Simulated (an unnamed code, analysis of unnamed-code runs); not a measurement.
# AlBO3 (R-3c), nudged elastic band: Li_i hop between interstitial places (q = 0), part 2 of 2

How high is the barrier when Li changes place in AlBO3 (R-3c)? The case: Li_i hop between interstitial places, charge 0, in a cell of 80 host atoms with 1 Li put in.

unnamed code; plane-wave PAW DFT, PBEsol; nudged elastic band between two relaxed defect structures.

So far, barrier forward (eV): step 4 (nudged elastic band, charge 0, PBEsol) 2.09; step 6 (barrier from single points, PBEsol, denser k-mesh) 2.11; step 8 (barrier from single points, r2SCAN) 2.13.

## 10. Single point at the top of the path, HSE06

The same for the top of the band.

This step: plane-wave PAW DFT, HSE06; single point of a defect supercell on a structure of the PBEsol path.

q0_M1.top.hse06/input.yaml

```yaml
crystal:
  lattice:
    - [4.47530425, 2.58381811, 9.15826506]
    - [-4.47530425, 2.58381811, 9.15826506]
    - [0.0, -5.16763623, 9.15826506]
  atoms:
    - { symbol: Al, position: [-0.00264247, 0.00167414, -0.00020981] }
    - { symbol: Al, position: [0.24457452, 0.22173755, 0.26428511] }
[... 1 atom line left out ...]
    - { symbol: B, position: [0.37909763, 0.37696029, 0.37356805] }
    - { symbol: O, position: [0.12418466, 0.47714547, 0.27213453] }
    - { symbol: O, position: [0.46174946, 0.23217145, 0.13845094] }
    - { symbol: O, position: [0.22007295, 0.36997819, 0.03252818] }
[... 6 atom lines left out ...]
    - { symbol: B, position: [0.37322712, 0.37174011, 0.875095] }
[... 8 atom lines left out ...]
    - { symbol: B, position: [0.10232249, 0.6403048, 0.12217857] }
[... 4 atom lines left out ...]
    - { symbol: O, position: [0.38285427, 0.5333139, 0.22411634] }
[... 11 atom lines left out ...]
    - { symbol: O, position: [0.24283417, 0.65047145, 0.9624088] }
[... 2 atom lines left out ...]
    - { symbol: B, position: [0.62403997, 0.10632349, 0.13234736] }
[... 17 atom lines left out ...]
    - { symbol: Al, position: [0.54810861, 0.51384488, -0.01756378] }
[... 19 atom lines left out ...]
    - { symbol: Li, position: [0.339766, 0.44464427, 0.08764677] }
basis:
  ecutwfc: 420
  xc_grid: 2
hamiltonian:
  xc: hse06
kpoints:
  mp_grid: { grid: [1, 1, 1], shift: [0.25, 0.25, 0.25] }
magnetization:
  spin_polarized: true
  initial_magnetization: 1
  spin_locking: { lock_magnetization: hard }
scf:
  occupations: { method: fixed }
  max_iter: 100
output:
  forces: true
  eigenvalues: true
checkpoint:
  write: "../q0_M1.top.hse06.run"
  compress: false
  write_wavefunctions: false
  write_every: 100000
```

Started as:

```sh
$ dft run input.yaml --threads 4 --pin off --max-ram 14131MiB --backend cpu --events-out ev --progress --plain --runs-dir out
```

Run time: 4 min. Hardware: 4 threads of Arm Neoverse V2, shared host; peak memory 3.2 GiB.

The run was cut off at its time limit.

## 11. Single point at the end point, HSE06

The same for the end of the band.

This step: plane-wave PAW DFT, HSE06; single point of a defect supercell on a structure of the PBEsol path.

q0_M1.end.hse06/input.yaml

```yaml
crystal:
  lattice:
    - [4.47530425, 2.58381811, 9.15826506]
    - [-4.47530425, 2.58381811, 9.15826506]
    - [0.0, -5.16763623, 9.15826506]
  atoms:
    - { symbol: Al, position: [0.00032357, -0.00026704, -0.00021796] }
    - { symbol: Al, position: [0.24577141, 0.2482155, 0.25203315] }
[... 1 atom line left out ...]
    - { symbol: B, position: [0.37443169, 0.37417199, 0.37736783] }
    - { symbol: O, position: [0.1250764, 0.47014951, 0.28003648] }
    - { symbol: O, position: [0.47115323, 0.28205176, 0.12462917] }
    - { symbol: O, position: [0.21821069, 0.37246152, 0.03048582] }
[... 15 atom lines left out ...]
    - { symbol: B, position: [0.12509036, 0.62446102, 0.12637399] }
[... 4 atom lines left out ...]
    - { symbol: O, position: [0.37485952, 0.53050349, 0.22365717] }
[... 11 atom lines left out ...]
    - { symbol: O, position: [0.28183394, 0.62439363, 0.9715995] }
[... 2 atom lines left out ...]
    - { symbol: B, position: [0.62593045, 0.12531282, 0.12468442] }
[... 11 atom lines left out ...]
    - { symbol: O, position: [0.62419533, 0.47137141, 0.78227807] }
[... 5 atom lines left out ...]
    - { symbol: Al, position: [0.50637345, 0.50663668, 0.00684556] }
[... 19 atom lines left out ...]
    - { symbol: Li, position: [0.42352465, 0.42362866, -0.07607734] }
basis:
  ecutwfc: 420
  xc_grid: 2
hamiltonian:
  xc: hse06
kpoints:
  mp_grid: { grid: [1, 1, 1], shift: [0.25, 0.25, 0.25] }
magnetization:
  spin_polarized: true
  initial_magnetization: 1
  spin_locking: { lock_magnetization: hard }
scf:
  occupations: { method: fixed }
  max_iter: 100
output:
  forces: true
  eigenvalues: true
checkpoint:
  write: "../q0_M1.end.hse06.run"
  compress: false
  write_wavefunctions: false
  write_every: 100000
```

Run time: 2 min. Hardware: 4 threads; peak memory 2.5 GiB.

Residual by cycle:

cycle, log10 residual and a bar from the least value:
```
        1        2.0 ##############################
        2        1.2 ##########################
        3        0.3 #####################
        4       -0.7 #################
        5       -1.6 #############
        6       -2.6 ########
        7       -3.2 #####
        8       -4.2
```

The run was cut off at its time limit.

After 8 cycles the residual stands at 5.9e-5.

## 12. Single point at the top of the path, PBEsol

A single point at the top of the band gives the levels near the gap and the populations there.

This step: plane-wave PAW DFT, PBEsol; single point of a defect supercell on a structure of the PBEsol path.

q0_M1.top.probe/input.yaml

```yaml
crystal:
  lattice:
    - [4.47530425, 2.58381811, 9.15826506]
    - [-4.47530425, 2.58381811, 9.15826506]
    - [0.0, -5.16763623, 9.15826506]
  atoms:
    - { symbol: Al, position: [-0.00264247, 0.00167414, -0.00020981] }
    - { symbol: Al, position: [0.24457452, 0.22173755, 0.26428511] }
[... 1 atom line left out ...]
    - { symbol: B, position: [0.37909763, 0.37696029, 0.37356805] }
    - { symbol: O, position: [0.12418466, 0.47714547, 0.27213453] }
    - { symbol: O, position: [0.46174946, 0.23217145, 0.13845094] }
    - { symbol: O, position: [0.22007295, 0.36997819, 0.03252818] }
[... 6 atom lines left out ...]
    - { symbol: B, position: [0.37322712, 0.37174011, 0.875095] }
[... 8 atom lines left out ...]
    - { symbol: B, position: [0.10232249, 0.6403048, 0.12217857] }
[... 4 atom lines left out ...]
    - { symbol: O, position: [0.38285427, 0.5333139, 0.22411634] }
[... 11 atom lines left out ...]
    - { symbol: O, position: [0.24283417, 0.65047145, 0.9624088] }
[... 2 atom lines left out ...]
    - { symbol: B, position: [0.62403997, 0.10632349, 0.13234736] }
[... 17 atom lines left out ...]
    - { symbol: Al, position: [0.54810861, 0.51384488, -0.01756378] }
[... 19 atom lines left out ...]
    - { symbol: Li, position: [0.339766, 0.44464427, 0.08764677] }
basis:
  ecutwfc: 420
  xc_grid: 2
hamiltonian:
  xc: pbesol
kpoints:
  mp_grid: { grid: [1, 1, 1], shift: [0.25, 0.25, 0.25] }
magnetization:
  spin_polarized: true
  initial_magnetization: 1
  spin_locking: { lock_magnetization: hard }
scf:
  occupations: { method: fixed }
  max_iter: 100
output:
  forces: true
  eigenvalues: true
  eigenstates: { localisation: true }
  populations: true
  write_density: true
  write_potential: true
  volumetric_format: npy
  elf: true
checkpoint:
  write: "../q0_M1.top.probe.run"
  compress: false
  write_wavefunctions: false
  write_every: 100000
```

Wall time 33 s (4 threads); peak memory 2.1 GiB.

Read from the output:

```
free energy                           : -38053.1238 eV
total moment                          : 1 μB
integral of the absolute spin density : 1.053 μB
spin contamination                    : 0.001951
```

States next to the filling edge at the first k-point, on the run's own zero (eigenstates.tsv). The participation number counts the atoms that a state is spread over, of 81; bands count from 0.

```tsv
spin	band	energy (eV)	occupation	participation	largest share on	share
down	187	6.938	1.00	30.1	O40	0.09
down	188	6.986	1.00	28.0	O40	0.09
down	189	7.047	1.00	29.3	O55	0.08
down	190	7.124	1.00	20.8	O65	0.15
down	191	7.230	1.00	35.3	O35	0.07
down	192	7.301	1.00	9.3	O6	0.27
down	193	13.060	0.00	37.3	Al61	0.08
down	194	13.275	0.00	33.8	B34	0.08
down	195	13.536	0.00	28.0	Al61	0.13
down	196	13.761	0.00	32.7	B63	0.08
down	197	13.798	0.00	41.1	B34	0.06
up	188	6.975	1.00	29.1	O40	0.08
up	189	7.031	1.00	29.2	O55	0.08
up	190	7.112	1.00	20.9	O65	0.15
up	191	7.221	1.00	36.0	O35	0.07
up	192	7.290	1.00	9.8	O6	0.25
up	193	12.129	1.00	6.5	Al61	0.34
up	194	13.193	0.00	41.4	B64	0.06
up	195	13.292	0.00	39.9	B44	0.07
up	196	13.726	0.00	36.4	B63	0.07
up	197	13.754	0.00	33.5	B33	0.09
up	198	13.829	0.00	36.0	B3	0.08
```

Under PBEsol at one point at (¼, ¼, ¼), the highest filled state is spin up, spread over 6 of 81 atoms, and the lowest empty one, 0.93 eV above it, is spin down, spread over 37 of 81 atoms.

Valence electrons by atom (Löwdin), nearest atoms first, with the excess over far atoms of the same element, which can also hold differences between inequivalent host sites (the log counts sites from 0):

```tsv
atom	distance from the centre (Å)	electrons	excess
Li81	0.56	2.182	-
O6	1.15	6.632	0.066
O5	1.95	6.604	0.038
Al2	2.02	1.748	0.038
Al61	2.14	2.094	0.383
O40	2.20	6.625	0.059
B43	2.33	2.432	0.009
B23	2.41	2.481	0.058
```

The largest moments in the atoms' spheres: Al61 0.10, O28 0.03, O55 0.03, Li81 0.03, O6 0.02, O40 0.01 μB.

Spin density in the bc plane at fractional x = 0.378, through the centre, with atoms of B and O and Li within 0.45 Å of it.

Ten even steps from '_' (0.00 e/Å³) to '@' (0.11 e/Å³), each cell a mean:
```
________________________________::------..__________________
____________________________________......__________________
____________________________________________________________
____________________________________________________________
____________________________________________________________
____________________________________________________________
____________________________________________________________
____________________________________________________________
____________________________________________________________
____________________________________________________________
____________________________________________________________
____________________________________________________________
____________________________________________________________
______________________....__________________________________
________________________......______________________________
__________________________......____________________________
________________________________..__________________________
____________________________....____________________________
____________________________..%%%%__________________________
________________________::::....**++________________________
________________________..==++--..__________________________
__________________________--##%%**::________________________
__________________________..==@@@@##--..____________________
____________________________..==####++--..__________________
```
Columns run along b (10.5 Å), rows up along c (10.5 Å). Atoms in or near the plane, at fractional coordinates: B at (0.38, 0.37), O at (0.01, 0.22), B at (0.37, 0.88), O at (0.03, 0.72), B at (0.86, 0.38), O at (0.53, 0.22), B at (0.88, 0.87), O at (0.53, 0.72), Li at (0.44, 0.09).

Valence density in the bc plane at fractional x = 0.378, through the centre, with atoms of B and O and Li within 0.45 Å of it. It is the smooth field of the valence electrons, not physical close to the nuclei.

Ten steps, logarithmic in the rise over the least value, from '_' (0.1 e/Å³) to '@' (7.0 e/Å³), each cell a mean:
```
--++++==::....::------::______..::::::..__..::------::____..
::==++++==::..::======--::____..::--::::..__..--======::..__
..::======::....--====----::..__..::::::..____::--==------..
::....::--::..__..::--==++++==::..........______..----==++==
++--::..........____::--++**##**--............____..--++****
@@##++::....::::::..__..==**%%@@##++::....::--::..__..--**%%
@@@@%%++::::--======::..::==##@@@@%%++::::--==++==--....==##
##@@%%##==::::==++++==--..::++##@@%%**--::::==++**++--..::==
==******==::..::==++++==::..::==++**++--::..::==++++==::..::
..::----::......::--====--....::::----::..__..::--====--::..
::::::....____......::::::..::::::::................::::..::
--==--::..__....::::....__..::--====::......::::::..____..::
--==++==::....::------::..__..--++++==--..::----==--..____..
::==++++--::..::--======::..__::==++++==::..::======--::____
__::--==--::....::====--==--::..::--====--....--==------::..
......::::::..____::----==++==--::..::::::..__..::--==++++--
++--....::::..______..--++**####++--..........__..::==**####
%%**==::::--==--..____..--++%%@@%%**--::..::--::....::++##@@
@@@@##==--==++++==::____..--**@@@@@@**--::--======::..--**%%
%%@@##++----++****++--..__..--**%%%%##==::::==++++++--..--++
==****==::::--++**++======::..::==++++==::..::==++++==::..::
::------......::--====++%%##==::::::::::......::--==--::....
::::::....____....::::::**%%**::::......____........::....::
--==--::......::::::......====::::::..____....::::..____..::
```
Columns run along b (10.5 Å), rows up along c (10.5 Å). Atoms in or near the plane, at fractional coordinates: B at (0.38, 0.37), O at (0.01, 0.22), B at (0.37, 0.88), O at (0.03, 0.72), B at (0.86, 0.38), O at (0.53, 0.22), B at (0.88, 0.87), O at (0.53, 0.72), Li at (0.44, 0.09).

Electrostatic potential energy in the bc plane at fractional x = 0.378, through the centre, with atoms of B and O and Li within 0.45 Å of it. With pseudopotentials it is smooth inside the atoms' cores, unlike the true potential.

Ten even steps from '_' (-42 eV) to '@' (13 eV), each cell a mean:
```
@@%%%%%%@@@@@@@@%%##%%%%@@@@@@@@@@@@@@@@@@@@@@%%%%##%%@@@@@@
@@@@%%%%@@@@@@@@##--::==##@@@@@@@@@@@@@@@@@@@@%%++::==##@@@@
@@@@@@@@@@@@@@@@%%==____::##@@@@@@@@@@@@@@@@@@%%**____..**@@
@@@@@@@@@@@@@@@@@@%%--____++%%@@@@@@@@@@@@@@@@@@%%==____--##
##@@@@@@@@@@@@@@@@@@%%**====++##@@@@@@@@@@@@@@@@@@%%**====++
..==%%@@%%%%%%@@@@@@@@@@%%**::..==%%@@%%%%@@@@@@@@@@@@%%##::
____--%%%%####%%@@@@@@@@@@%%==____==%%%%%%%%%%@@@@@@@@@@@@==
==..::++%%%%####%%%%@@@@@@@@%%++::::**@@%%%%%%%%##%%@@@@@@%%
%%##**##@@@@%%%%%%%%%%@@@@@@%%%%##**%%@@@@%%%%%%%%%%@@@@@@%%
%%%%%%@@@@@@@@@@@@@@@@@@@@@@%%##%%%%@@@@@@@@@@@@@@@@@@@@@@%%
######%%@@@@@@@@@@@@@@@@@@@@%%######%%@@@@@@@@@@@@@@@@@@@@%%
%%%%##%%@@@@@@@@@@@@@@@@@@@@@@%%%%##%%@@@@@@@@@@@@@@@@@@@@@@
@@%%%%%%@@@@@@@@%%####%%@@@@@@@@%%%%%%@@@@@@@@%%####@@@@@@@@
@@@@%%%%@@@@@@@@%%==::--##@@@@@@@@%%%%@@@@@@@@**::..++%%@@@@
@@@@@@@@@@@@@@@@@@++____..##@@@@@@@@@@@@@@@@@@%%--____--%%@@
@@@@@@@@@@@@@@@@@@%%++..__--%%@@@@@@@@@@@@@@@@@@##--__..++%%
%%@@@@@@@@@@@@@@@@@@%%##======**%%@@@@@@@@@@@@@@@@%%**====++
::**%%%%%%%%@@@@@@@@@@@@%%##--..::**%%%%%%%%@@@@@@@@@@%%==..
__..**%%%%%%%%%%@@@@@@@@@@@@**..__::##%%##%%%%@@@@@@@@@@##::
--..==%%%%%%%%****%%@@@@@@@@@@##--::++%%%%##%%%%%%@@@@@@@@##
%%####@@@@@@@@%%####%%####%%@@@@@@##%%@@@@%%%%%%%%%%@@@@@@%%
%%%%%%@@@@@@@@@@@@@@%%**==++##@@@@@@@@@@@@@@@@@@@@@@@@@@@@%%
######%%@@@@@@@@@@@@@@%%**==++%%@@@@@@@@@@@@@@@@@@@@@@@@@@%%
%%####%%@@@@@@@@@@@@@@@@%%##**%%@@@@@@@@@@@@@@@@@@@@@@@@@@@@
```
Columns run along b (10.5 Å; values clipped at the 3rd and 97th percentile), rows up along c (10.5 Å). Atoms in or near the plane, at fractional coordinates: B at (0.38, 0.37), O at (0.01, 0.22), B at (0.37, 0.88), O at (0.03, 0.72), B at (0.86, 0.38), O at (0.53, 0.22), B at (0.88, 0.87), O at (0.53, 0.72), Li at (0.44, 0.09).

## 13. Outcome

* barrier forward: 2.09 eV
* barrier backward: 2.09 eV
* end less start: 0.00 eV
* hop length: 3.20 Å
* band iterations, as the log counts them: 17
* barrier from single points, PBEsol, denser k-mesh: 2.11 eV
* barrier from single points, r2SCAN: 2.13 eV

The top of the band lies 2.09 eV above the start and 2.09 eV above the end, which are alike in energy and neighbours. With an assumed prefactor of 1e13 per second it gives one hop a second along this one path at about 810 K; whether such hops link up through the crystal wasn't checked. At the top Li81 stands 1.62 Å from its nearest O, 0.20 Å closer than at the start. Across functionals on this path (PBEsol 2.090 and r2SCAN 2.135 eV) the forward values spread by 0.045 eV. The order of the top as a saddle was not checked for all atoms, so a bent path could be lower. Keep in mind: one k-point off the zone centre stands for the whole zone; periodic copies of the defect are only 9.0 Å apart; PBEsol makes the gap too small and tends to spread out bound carriers.

[Logs are printed without paths, hosts, clocks, repeated set-up lines and the standing remarks that a program may print on its own settings, such as how far it seeks lower states.]

[Hosts, paths, dates, database ids (printed as entryN), source tags and the programs' standing remarks are cut or masked in the printed files.]
